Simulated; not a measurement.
# Cost against accuracy in the optics of KBr, part 2 of 2

Settings are changed, step by step, from a base run on KBr.

DFT, PBE, plane-wave PAW, default files, scalar-relativistic, independent-particle optical response without local fields.

So far, electronic dielectric constant ε∞, mean over x, y and z (by symmetry where fewer were run): step 2 (spectrum) 2.82.

In doubt: masses and optical values from hybrid runs of this build are listed as unsure, which bears on optical spectra.

## Step 6: Functional r2SCAN

r2SCAN is a meta-GGA; through the kinetic-energy density it tends to open gaps somewhat over a GGA.

This step: DFT, r2SCAN, plane-wave PAW, default files, scalar-relativistic, independent-particle optical response without local fields.

File input.yaml:

```yaml
crystal:
  lattice:
    - [0.0, 3.3, 3.3]
    - [3.3, 0.0, 3.3]
    - [3.3, 3.3, 0.0]
  atoms:
    - { symbol: Br, position: [0.5, 0.5, 0.5] }
    - { symbol: K, position: [0.0, 0.0, 0.0] }
kpoints:
  mp_grid: { grid: [6, 6, 6] }
scf:
  occupations: { method: fixed }
hamiltonian:
  xc: r2scan
  pseudopotentials: { kind: paw }
output:
  optics:
    e_range: [0, 20]
    de: 0.05
    sigma: 0.1
    nscf_kmesh: { grid: [8, 8, 8] }
    bands: { spectra_wanted_up_to: 20 }
```

Started as:

```bash
$ dft run input.yaml --threads 4 --pin off --max-ram 8192MiB --backend cpu --events-out ev --progress --plain --runs-dir out
```

Numbers of over 12 decimals in the logs are rounded to 6 here.

The log of the run:

```text
[...]
Crystal: 2 atoms, lattice volume = 71.874 Å³
Basis set: ecut = 500 eV, 1837 PW (Γ), exchange–correlation on 144×144×144 points (64 copies of the dense FFT grid, shifted against one another)
Bands: 12, of which v1, the nominal top of the filled ones, is band 8 counted from 1 (7 counted from 0)
[...]
k-points: 16 of 216
[...]
SCF 1 converged in 7 iterations: F = -4339.313221 eV  dr2 = 6.68e-13
[...]
SCF converged after 7 iterations
Free energy (F): -4339.313221 eV
[...]
Fermi energy:    0.664570 eV
[...]
(head of the table of spectra)
# eps_inf(xx yy zz) = 2.639411 2.639411 2.639411
# eps_inf_bands = all
# eps_inf_summed_bands(xx yy zz) = 2.631484 2.631484 2.631484
# eps_inf_completed(xx yy zz) = 2.639411 2.639411 2.639411
# k_sum = mesh_cells
# eps2_relative_error = 0.0008
# eps_inf_relative_error = 0.0041
# f_sum_n_eff(xx yy zz) = 13.996827 13.996827 13.996827 of n_electrons = 16.000000
# f_sum_n_eff_momentum_only(xx yy zz) = 13.235031 13.235031 13.235031
# n_bands = 39
# n_bands_set_by = photon_energy
# valid_up_to_ev = 30.856216
# evaluated_top_ev = 64.450000
# all_electron_strengths = true
# band_completion = completed
# lanczos_steps = 5
# wanted_up_to_ev = 20.000000
# change_inside_cells = 0.0001 (estimated)
```

It took 18 s on 4 threads of Arm Neoverse N1, shared host; peak memory 0.81 GiB; 70 s of CPU time.

Numbers from this step:

```
electronic dielectric constant ε∞, mean over x, y and z (by symmetry where fewer were run) : 2.639
absorption onset, first axis (α over 10⁴ cm⁻¹, or the direct gap if that lies higher)      : 5.077 eV
main peak of Im epsilon, first axis                                                        : 10.02 eV
centre of weight of the strongest loss peak in the window                                  : 12.12 eV
least direct gap on the mesh                                                               : 5.077 eV
spectra valid up to                                                                        : 30.86 eV
electrons in the f-sum                                                                     : 14.00
```

The runs together. The Im ε by photon energy; read off at these points:

| photon energy (eV) | base run | functional r2SCAN |
| --- | --- | --- |
| 4.00 | 0 | 0 |
| 4.50 | 0.193 | 0 |
| 5.00 | 0.609 | 0.0172 |
| 5.50 | 0.844 | 0.466 |
| 6.00 | 1.11 | 0.694 |
| 6.50 | 2.95 | 0.935 |
| 7.00 | 5.03 | 2.57 |
| 7.50 | 3.83 | 4.68 |
| 8.00 | 2.53 | 3.62 |
| 8.50 | 1.85 | 2.56 |
| 9.00 | 4.02 | 1.80 |
| 9.25 | 5.20 | 1.42 |
| 9.50 | 3.83 | 1.98 |
| 10.00 | 3.28 | 5.25 |
| 10.50 | 2.03 | 3.47 |
| 11.00 | 1.05 | 2.58 |
| 11.50 | 0.647 | 1.55 |
| 12.00 | 0.920 | 0.610 |
| 12.40 | 1.16 | 0.639 |
| 12.50 | 1.10 | 0.730 |
| 13.00 | 0.585 | 0.912 |
| 13.50 | 0.229 | 0.804 |
| 14.00 | 0.244 | 0.553 |
| 14.40 | 2.24 | 0.180 |
| 14.50 | 1.79 | 0.159 |
| 14.90 | 2.31 | 0.646 |
| 15.00 | 2.12 | 1.39 |
| 15.50 | 0.779 | 1.47 |
| 16.00 | 0.664 | 1.31 |
| 16.50 | 0.296 | 0.699 |
| 17.00 | 0.277 | 0.528 |
| 17.50 | 0.690 | 0.275 |
| 18.00 | 1.03 | 0.384 |
| 18.50 | 1.04 | 0.808 |
| 19.00 | 0.841 | 1.000 |
| 19.50 | 0.556 | 0.911 |
| 20.00 | 1.17 | 0.743 |

ε∞ goes from 2.82 to 2.64, the least direct gap goes from 4.44 to 5.08 eV, the onset goes from 4.44 to 5.08 eV and the main peak goes from 9.25 to 10.0 eV, at 1.9 times the base run's time.

## Step 7: Static response with local fields, r2SCAN

A static field by perturbation theory: the induced potential is included, and the Born charges come with it.

This step: DFT, r2SCAN, plane-wave PAW, default files, scalar-relativistic, static field response by perturbation theory with local fields.

input.yaml, the sections that differ from step 6:

```yaml
dielectric: {}
# crystal, kpoints, scf, hamiltonian: as in step 6
# output: removed
```

The log of the run:

```text
[...]
Crystal: 2 atoms, lattice volume = 71.874 Å³
Basis set: ecut = 500 eV, 1837 PW (Γ), exchange–correlation on 144×144×144 points (64 copies of the dense FFT grid, shifted against one another)
Bands: 12, of which v1, the nominal top of the filled ones, is band 8 counted from 1 (7 counted from 0)
[...]
k-points: 30 of 216 (irreducible under 8 space group operations, time reversal used)
[...]
SCF 1 converged in 7 iterations: F = -4339.313221 eV  dr2 = 1.06e-12
[...]
DFPT response loops at Γ: preconditioner auto → none (the input reference at scf.mixing.eps_inf says where Resta's filter doesn't serve); β = 0.50; Broyden in place of MSR1
SCF converged after 7 iterations
Free energy (F): -4339.313221 eV
[...]
Fermi energy:    0.664569 eV
[...]
ε∞ (high-frequency dielectric tensor):
[...]
```

It took 9.4 s on 4 threads; peak memory 0.92 GiB; 36 s of CPU time.

Read-outs, printed or worked out from the files:

| Property | Result |
| --- | --- |
| electronic dielectric constant ε∞, mean over x, y and z (by symmetry where fewer were run) | 2.449 |

ε∞ with local fields:

```
2.45 0.00 0.00
0.00 2.45 0.00
0.00 0.00 2.45
```

Diagonal elements. Born, by row:

```
atom  Z*xx (e)  Z*yy (e)  Z*zz (e)
 Br1    -1.106    -1.106    -1.106
  K2     1.106     1.106     1.106
```

The ε∞ with local fields is isotropic, 2.45.

## Step 8: Runs side by side

Missteps, static runs and runs along another axis are left out of this table.

Times are for 4 threads of Arm Neoverse N1, shared host. The series side by side:

```csv
no.,run,"electronic dielectric constant ε∞, mean over x, y and z (by symmetry where fewer were run)",least direct gap on the mesh (eV),time,memory (GiB)
1,spectrum,2.823,4.435,9.6 s,0.64
2,"base functional on a coarse mesh, 6×6×6 (k not converged)",2.753,4.435,1.9 s,0.27
3,hybrid HSE06 (k not converged),2.440,5.602,6.5 min,1.1
4,functional LDA,2.954,4.031,9.6 s,0.64
5,functional r2SCAN,2.639,5.077,18 s,0.81
```

## Step 9: Results

| Item | Value |
| --- | --- |
| electronic dielectric constant ε∞, mean over x, y and z (by symmetry where fewer were run) (independent particles) | 2.82 |
| absorption onset, first axis (α over 10⁴ cm⁻¹, or the direct gap if that lies higher) | 4.44 eV |
| main peak of Im epsilon, first axis | 9.25 eV |
| centre of weight of the strongest loss peak in the window, first axis | 11.3 eV |
| electronic dielectric constant ε∞, mean over x, y and z (by symmetry where fewer were run) (static response with local fields, r2SCAN) | 2.45 |

ε∞ moves most in “hybrid HSE06, against base functional on a coarse mesh, 6×6×6” (-11 %), “functional r2SCAN” (-6 %) and “functional LDA” (+5 %). Absorption passes 10⁴ cm⁻¹ from the direct gap on, 4.44 eV, in the ultraviolet, so the visible is passed. Across the runs of step 8 the electronic dielectric constant ε∞, mean over x, y and z (by symmetry where fewer were run) runs from 2.44 (hybrid HSE06 (k not converged)) to 2.95 (functional LDA), while the wall time spans a factor of 204. In the base spectrum excitons and phonon-assisted transitions are missing, and so are local fields; PBE gaps are as a rule too small, which pulls the onset down and ε∞ up. In the base run ε includes the program's bounded estimate of what the bands above those summed add.

[Logs are printed without paths, hosts, clocks, repeated set-up lines and the standing remarks that a program may print on its own settings, such as how far it seeks lower states.]

[Hosts, paths, dates, database ids (printed as entryN), source tags and the programs' standing remarks are cut or masked in the printed files.]
